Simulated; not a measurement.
# How the smearing shapes the phonons of TaC (Fm-3m)

Does TaC (Fm-3m) have a Kohn anomaly or a soft branch that a wide smearing hides?

Method: DFT PBE, scalar-relativistic, plane waves, PAW.

## Step 1: Starting point

It takes space group Fm-3m (No. 225, cubic). The conventional cell has a = 4.446 Å, b = 4.446 Å, c = 4.446 Å, α = 90.00°, β = 90.00°, γ = 90.00°. Nearest to Ta lie 6 C at 2.22 Å. Nearest to C lie 6 Ta at 2.22 Å. Farther neighbours are not listed.

Structure file:

```cif
data_structure
_symmetry_space_group_name_H-M 'Fm-3m'
_symmetry_Int_Tables_number 225
_cell_length_a 4.4460
_cell_length_b 4.4460
_cell_length_c 4.4460
_cell_angle_alpha 90.000
_cell_angle_beta 90.000
_cell_angle_gamma 90.000
_cell_volume 87.88
loop_
_atom_site_label
_atom_site_type_symbol
_atom_site_symmetry_multiplicity
_atom_site_Wyckoff_symbol
_atom_site_fract_x
_atom_site_fract_y
_atom_site_fract_z
_atom_site_occupancy
Ta1 Ta 4 a 0.00000 0.00000 0.00000 1
C1 C 4 b 0.50000 0.00000 0.00000 1
```

## Step 2: Relaxation

Lattice constant and positions set the bands and the force constants, so the cell is relaxed first.

input.yaml reads:

```yaml
crystal:
  lattice:
    - [0.0, 2.223, 2.223]
    - [2.223, 0.0, 2.223]
    - [2.223, 2.223, 0.0]
  atoms:
    - { symbol: Ta, position: [0.0, 0.0, 0.0] }
    - { symbol: C, position: [0.5, 0.5, 0.5] }
kpoints:
  mp_grid: { grid: [12, 12, 12] }
hamiltonian:
  xc: pbe
scf:
  occupations: { method: gaussian, width: 0.1 }
output:
  forces: true
  stress: true
  eigenvalues: true
  write_density: true
  write_potential: true
  elf: true
  volumetric_format: npy
relax:
  adjacent_minimum: "off"
  f_tol: 0.005
  max_steps: 80
  cell: { stress_tol: 0.05 }
```

Launch:

```
dft run input.yaml --threads 4 --pin off --max-ram 8192MiB --backend cpu --events-out ev --progress --plain --runs-dir out
```

Numbers of over 12 decimals in the logs are rounded to 6 here.

The log of the run:

```text
[the first part of the log is left out]
  E_hartree    = 190.118742
  E_xc         = -267.887202
  E_vxc        = -265.463152  (∫ρ·V_xc dr)
  E_paw        = -8495.811587  (= ΣΔE_a)
  E_vpaw       = -119.825558  (= ΣTr[D̂ρ^β])
  E_aug_tail   = 0.000165  (compensation charges beyond the density's cutoff)
  E_ewald      = -1546.788919
  E_smearing   = -0.005132  (= −TS)
  E_closure    = -0.000000  (closes the sum)
  Σ components = -10184.384774   (vs F -10184.384774, Δ=0.00e0)
--- Forces (eV/Å), atoms counted from 1 ---
  atom   1  Ta    -0.00000000    -0.00000000     0.00000000
  atom   2  C      0.00000000     0.00000000     0.00000000
  max |Σ_I F_I| component: 1.25e-30 eV/Å
--- Stress (GPa, compression-positive) ---
        0.047594      -0.000000      -0.000000
       -0.000000       0.047594       0.000000
       -0.000000       0.000000       0.047594
  P = ⅓ Tr σ = 0.0476 GPa (0.476 kbar)
--- Band table (eV; the first three rows and the last of 72) ---
  k-point 0: bands = ["-49.0625", "-15.3336", "-15.3336", "-15.3336", "5.0240", "18.4213", "18.4213", "18.4213", "19.2452", "19.2452", "19.2452", "20.3752", "20.3752"]
  k-point 1: bands = ["-49.0597", "-15.3818", "-15.3385", "-15.3385", "5.2142", "17.4982", "17.8995", "17.8995", "18.9062", "18.9062", "19.7575", "21.6157", "21.6157"]
  k-point 2: bands = ["-49.0517", "-15.5112", "-15.3517", "-15.3517", "5.7596", "16.0491", "16.7059", "16.7059", "19.3584", "19.3584", "20.2453", "23.4640", "23.4640"]
  k-point 71: bands = ["-49.0047", "-15.7569", "-15.7569", "-15.5809", "7.9716", "14.4936", "14.7666", "14.7666", "21.3140", "21.3140", "23.7591", "24.6002", "25.9631"]
--- Relaxed structure (4 steps of the walk, 4 accepted, 1 SCFs on fresh bases) ---
  F+E_penalty+E_count = -10184.38477400 eV   max|allowed force component| = 1.479e-30 eV/Å   (the final SCF, on the basis selected at the relaxed cell)
  cell:  # Å, volume = 22.4132 Å³
    - [0, 2.237816, 2.237816]
    - [2.237816, 0, 2.237816]
    - [2.237816, 2.237816, 0]
  atoms:
    - { symbol: Ta, position: [0, 0, 0] }
    - { symbol: C, position: [0.5, 0.5, 0.5] }
```

Wall time 2.8 s (4 threads of Arm Neoverse V1, shared host); peak memory 0.31 GiB; 9.3 s of CPU time.

Step by step:

| step | energy less that of the first step (eV) | largest force component (eV/Å) | pressure (GPa) | volume (Å³) |
| --- | --- | --- | --- | --- |
| 1 | 0.0000 | 0.0000 | 6.79 | 21.97 |
| 2 | -0.0051 | 0.0000 | -3.55 | 22.66 |
| 3 | -0.0083 | 0.0000 | -0.11 | 22.42 |
| 4 | -0.0084 | 0.0000 | 0.00 | 22.41 |
| 5 | -0.0093 | 0.0000 | 0.05 | 22.41 |

The log counts 1 steps on a newly chosen plane-wave basis, not all of them marked here; energy and pressure can jump at such steps.

| conventional cell, symmetrised | before | after | change |
| --- | --- | --- | --- |
| a (Å) | 4.446 | 4.476 | +0.7 % |
| b (Å) | 4.446 | 4.476 | +0.7 % |
| c (Å) | 4.446 | 4.476 | +0.7 % |
| volume (Å³/atom) | 10.99 | 11.21 | +2.0 % |

Final coordinates:

```
Ta C
1.0
     0.00000    2.23782    2.23782
     2.23782    0.00000    2.23782
     2.23782    2.23782    0.00000
Ta C
1 1
Direct
  0.00000 0.00000 0.00000
  0.50000 0.50000 0.50000
```

This step gave:

- pressure: 0.04759 GPa
- volume per atom: 11.21 Å³
- metallic on mesh: yes
- gap on the k-mesh: 0 eV

Valence density in the ac plane of the conventional cell at fractional y = 0.000, with atoms of Ta and C within 0.2 Å of it. It is the smooth field of the valence electrons, not physical close to the nuclei.

Ten even steps from '0' (0.2 e/Å³) to '9' (4.4 e/Å³), each cell a mean:
```
99400233210179
85100122100037
21000001000001
00000001000000
11000145300001
32101599830012
33102898951123
32101799940023
21000378510012
10000012100000
10000000000000
53000011100014
98300123210159
89511233310289
```
Columns run along a (4.5 Å), rows up along c (4.5 Å), edges of the conventional cell, whose origin can differ from the input's. Atoms in or near the plane, at fractional coordinates: Ta at (0.00, 0.00), Ta at (0.50, 0.50), C at (0.50, 0.00), C at (0.00, 0.50).

Electrostatic potential energy in the ac plane of the conventional cell at fractional y = 0.000, with atoms of Ta and C within 0.2 Å of it. With pseudopotentials it is smooth inside the atoms' cores, unlike the true potential.

Ten even steps from '_' (-65 eV) to '@' (18 eV), each cell a mean:
```
__::**%%@@##::..++%%@@##==..
--++##@@@@@@##**%%@@@@%%**==
####@@@@@@@@@@@@@@@@@@@@%%##
@@@@@@@@@@@@%%%%%%@@@@@@@@@@
%%@@@@@@@@##**++**%%@@@@@@%%
==**@@@@##++::..--**%%@@%%++
__==%%@@##--____..++%%@@**..
..++%%@@##==..__::**%%@@##::
**%%@@@@%%**==--++##@@@@@@##
@@@@@@@@@@%%######@@@@@@@@@@
%%%%@@@@@@@@@@@@@@@@@@@@@@%%
++**%%@@@@@@%%%%@@@@@@@@##**
..--**%%@@%%++==**@@@@##++::
__..++%%@@**..__==%%@@##--__
```
Columns run along a (4.5 Å; values clipped at the 3rd and 97th percentile), rows up along c (4.5 Å), edges of the conventional cell, whose origin can differ from the input's. Atoms in or near the plane, at fractional coordinates: Ta at (0.00, 0.00), Ta at (0.50, 0.50), C at (0.50, 0.00), C at (0.00, 0.50).

ELF in the ac plane of the conventional cell at fractional y = 0.000, with atoms of Ta and C within 0.2 Å of it. It is the smooth field of the valence electrons, not physical close to the nuclei.

Ten even steps from '_' (0.12) to '@' (0.76), each cell a mean:
```
--%%**::##@@==::##@@----%%++
%%%%--..**@@@@@@@@%%--..**%%
==::__..==**######++::....--
------::....::::....::::----
@@@@##--__--**##++::..++%%@@
**%%@@--::%%%%**%%++..##@@##
__**@@--==%%--__**##::##@@::
::##@@----%%++--%%**::##@@==
@@@@%%--..**%%%%%%--..**@@@@
####++::....--==::__..==**##
::....::::----------::....::
##++::..++%%@@@@@@##--__--**
**%%++..##@@##**%%@@--::%%%%
__**##::##@@::__**@@--==%%--
```
Columns run along a (4.5 Å), rows up along c (4.5 Å), edges of the conventional cell, whose origin can differ from the input's. Atoms in or near the plane, at fractional coordinates: Ta at (0.00, 0.00), Ta at (0.50, 0.50), C at (0.50, 0.00), C at (0.00, 0.50).

The largest force is now zero by symmetry and the largest stress component 0.048 GPa, small enough for phonons.

## Step 3: Wavevectors along a line: Fermi–Dirac smearing of 0.1 eV

Each wavevector is solved by itself, so no interpolation smooths a dip of the branch.

input.yaml reads:

```yaml
crystal:
  lattice:
    - [0.0, 2.2378159483, 2.2378159483]
    - [2.2378159483, 0.0, 2.2378159483]
    - [2.2378159483, 2.2378159483, 0.0]
  atoms:
    - { symbol: Ta, position: [0.0, 0.0, 0.0] }
    - { symbol: C, position: [0.5, 0.5, 0.5] }
kpoints:
  mp_grid: { grid: [20, 20, 20] }
hamiltonian:
  xc: pbe
scf:
  occupations: { method: fermi_dirac, width: 0.1 }
output:
  eigenvalues: true
phonons:
  method: dfpt
  qpoints: [[0, 0, 0], [0.25, 0.0, 0.25], [0.5, 0.0, 0.5]]
```

The log of the run:

```text
[...]
Crystal: 2 atoms, lattice volume = 22.413 Å³
Basis set: ecut = 420 eV, 411 PW (Γ), exchange–correlation on 48×48×48 points (8 copies of the dense FFT grid, shifted against one another)
Bands: 13, of which v1, the nominal top of the filled ones, is band 9 counted from 1 (8 counted from 0)
Symmetry: 48 space group operations
k-points: 256 of 8000
[...]
SCF iter   1: F=—  HF=-10184.396394 eV  |F-HF|=—  |Δ(HF+E_count)|=         —  Δρ=1.86e-3  dr2=5.52e-4  ethr=1.77e-3  ⟨swp⟩=5.5  Hψ=39632  notcnv=0  defer=209
automatic band count: the SCF goes on with 17 bands, as 13 were too few: the levels above may hold too much charge
[...]
SCF iter   2: F=—  HF=-10184.396106 eV  |F-HF|=—  |Δ(HF+E_count)|=   2.89e-4  Δρ=1.38e-3  dr2=3.99e-4  ethr=3.25e-6  ⟨swp⟩=2.3  Hψ=7538  notcnv=0  defer=214
[...]
SCF iter   8: F=-10184.396119 eV  HF=-10184.396119 eV  |F-HF|=3.64e-12  |Δ(HF+E_count)|=  9.09e-12  Δρ=8.40e-8  dr2=1.21e-12  ethr=1.00e-12  ⟨swp⟩=8.9  Hψ=17419  notcnv=0
SCF 1 converged in 8 iterations: F = -10184.396119 eV  dr2 = 1.21e-12
[...]
NSCF: frozen V_eff on 256 k-points
[...]
DFPT response loops at q = (0, 0, 0) (fractional): preconditioner auto → Kerker (q_TF=auto, 2.605 Å⁻¹) (partly filled bands, converged f_vac=0.000); β = 1.00, the filter's whole step (`scf.mixing.beta` (0.50) is not read by the response loops under this deck's `scf.mixing.preconditioner`; to damp them name `kerker` or `kerker_dos`, under which they read `scf.mixing.beta`, and type it under 1.00, their step now; both keys bind the ground state too); Broyden in place of MSR1
[...]
SCF converged after 8 iterations
Free energy (F): -10184.396119 eV
[...]
Internal energy: -10184.375269 eV  (E = F + TS)
E sigma→0 (E₀):  -10184.385694 eV
Entropy (-TS):   -0.020850 eV (-10.425 meV/atom)
Fermi energy:    19.739159 eV
[...]
--- Band table (eV; the first three rows and the last of 256) ---
  k-point 0: bands = [... 5 lower, 18.4240, 18.4240, 18.4240, 19.2427, 19.2427, 19.2427, 20.3787, 20.3787, ... 4 higher]
  k-point 1: bands = [... 5 lower, 17.9990, 18.2790, 18.2790, 18.9414, 18.9414, 19.5127, 20.9617, 20.9617, ... 4 higher]
  k-point 2: bands = [... 5 lower, 17.2244, 17.6633, 17.6633, 18.9575, 18.9575, 19.8676, 21.9699, 21.9699, ... 4 higher]
  k-point 255: bands = [... 5 lower, 14.4931, 14.7666, 14.7666, 21.3150, 21.3150, 23.7637, 24.6033, 25.9663, ... 4 higher]
--- Phonons (Γ-DFPT): 2 representative perturbations + reference (Σ response iterations 6) ---
  ASR residual: 5.471e-4 → 0.000e0 eV/Å²; symmetrization residual: 1.045e-6 eV/Å²
  ASR residual per site (eV/Å²): 5.47e-4 1.10e-4
  Γ frequencies (cm⁻¹): 0.00 0.00 0.00 538.74 538.74 538.74
  non-analytic LO–TO correction: not included (Born effective charges unavailable; polar crystals: no LO–TO splitting at Γ)
--- Phonons (arbitrary-q DFPT): 3 explicit q-points ---
  q = [0, 0, 0] (of the zone-centre solve; hermiticity 1.74e-7, symmetrization 1.58e-13): -0.00 -0.00 0.00 538.74 538.74 538.74
  q = [0.25, 0, 0.25] (4 solved perturbations in 6840 linear systems a pass and spin channel, the states on 2210 of 8000 k-point pairs; hermiticity 4.76e-8, symmetrization 3.26e-14): 114.60 114.60 142.97 549.28 549.28 639.98
[...]
sum rule: each row above includes the acoustic sum rule's correction from the zone centre's row sums; it moved no ω² by more than (1.58 cm⁻¹)²
```

The job ended after 86 s (4 threads; peak memory 1.9 GiB).

Reading the cycles: dr2 is the Hartree energy of the density residual (eV), the measure of convergence; HF is the Harris–Foulkes estimate of the energy, which meets the free energy F at convergence.

Each wavevector solved by linear response. Frequency against |q| along the line:

| \|q\| along the line (Å⁻¹) | mode 1 = mode 2 (cm⁻¹) | mode 3 (cm⁻¹) | mode 4 = mode 5 (cm⁻¹) | mode 6 (cm⁻¹) |
| --- | --- | --- | --- | --- |
| 0.000 | 0 | 0 | 539 | 539 |
| 0.702 | 115 | 143 | 549 | 640 |
| 1.404 | 148 | 172 | 576 | 612 |

## Step 4: Wavevectors along a line: Fermi–Dirac smearing of 0.25 eV

The smearing blurs the Fermi surface that screens the phonons; a Fermi–Dirac width is an electronic temperature.

Changes to input.yaml since step 3:

```diff
@@ -13,3 +13,3 @@
 scf:
-  occupations: { method: fermi_dirac, width: 0.1 }
+  occupations: { method: fermi_dirac, width: 0.25 }
 output:
```

Wider smearing eases the sum over k-points of a metal but moves the result away from its zero-temperature value.

The log of the run:

```text
[...]
Crystal: 2 atoms, lattice volume = 22.413 Å³
Basis set: ecut = 420 eV, 411 PW (Γ), exchange–correlation on 48×48×48 points (8 copies of the dense FFT grid, shifted against one another)
Bands: 13, of which v1, the nominal top of the filled ones, is band 9 counted from 1 (8 counted from 0)
Symmetry: 48 space group operations
k-points: 256 of 8000
[...]
SCF iter   1: F=—  HF=-10184.451561 eV  |F-HF|=—  |Δ(HF+E_count)|=         —  Δρ=1.71e-3  dr2=3.94e-4  ethr=1.77e-3  ⟨swp⟩=5.1  Hψ=38105  notcnv=0
[...]
SCF iter   8: F=-10184.451294 eV  HF=-10184.451294 eV  |F-HF|=1.82e-12  |Δ(HF+E_count)|=  9.09e-12  Δρ=8.63e-8  dr2=5.18e-13  ethr=1.00e-12  ⟨swp⟩=5.0  Hψ=13001  notcnv=0
SCF 1 converged in 8 iterations: F = -10184.451294 eV  dr2 = 5.18e-13
[...]
SCF converged after 8 iterations
Free energy (F): -10184.451294 eV
[...]
Internal energy: -10184.319071 eV  (E = F + TS)
E sigma→0 (E₀):  -10184.385183 eV
Entropy (-TS):   -0.132223 eV (-66.112 meV/atom)
Fermi energy:    19.714484 eV
[...]
--- Band table (eV; the first three rows and the last of 256) ---
  k-point 0: bands = [... 5 lower, 18.4270, 18.4270, 18.4270, 19.2407, 19.2407, 19.2407, 20.3824, 20.3824, ... 4 higher]
  k-point 1: bands = [... 5 lower, 18.0006, 18.2808, 18.2808, 18.9420, 18.9420, 19.5120, 20.9640, 20.9640, ... 4 higher]
  k-point 2: bands = [... 5 lower, 17.2252, 17.6638, 17.6638, 18.9599, 18.9599, 19.8677, 21.9716, 21.9716, ... 4 higher]
  k-point 255: bands = [... 5 lower, 14.4929, 14.7668, 14.7668, 21.3163, 21.3163, 23.7686, 24.6066, 25.9700, ... 4 higher]
[...]
ASR residual: 8.837e-4 → 0.000e0 eV/Å²; symmetrization residual: 1.110e-6 eV/Å²
  ASR residual per site (eV/Å²): 8.84e-4 5.02e-5
  Γ frequencies (cm⁻¹): 0.00 0.00 0.00 534.45 534.45 534.45
[...]
--- Phonons (arbitrary-q DFPT): 3 explicit q-points ---
[...]
```

Wall time 92 s (4 threads); peak memory 2 GiB; 5.9 min of CPU time.

Each wavevector solved by linear response. Table of frequency by |q| along the line:

| \|q\| along the line (Å⁻¹) | mode 1 = mode 2 (cm⁻¹) | mode 3 (cm⁻¹) | mode 4 = mode 5 (cm⁻¹) | mode 6 (cm⁻¹) |
| --- | --- | --- | --- | --- |
| 0.000 | 0 | 0 | 534 | 534 |
| 0.702 | 113 | 141 | 546 | 635 |
| 1.404 | 146 | 169 | 574 | 607 |

Against step 3 (now smearing width 0.25 eV), the free energy moves by -27.6 meV an atom.

(Continued in part 2 of 2.)

[Logs are printed without paths, hosts, clocks, repeated set-up lines and the standing remarks that a program may print on its own settings, such as how far it seeks lower states.]

[Hosts, paths, dates, database ids (printed as entryN), source tags and the programs' standing remarks are cut or masked in the printed files.]
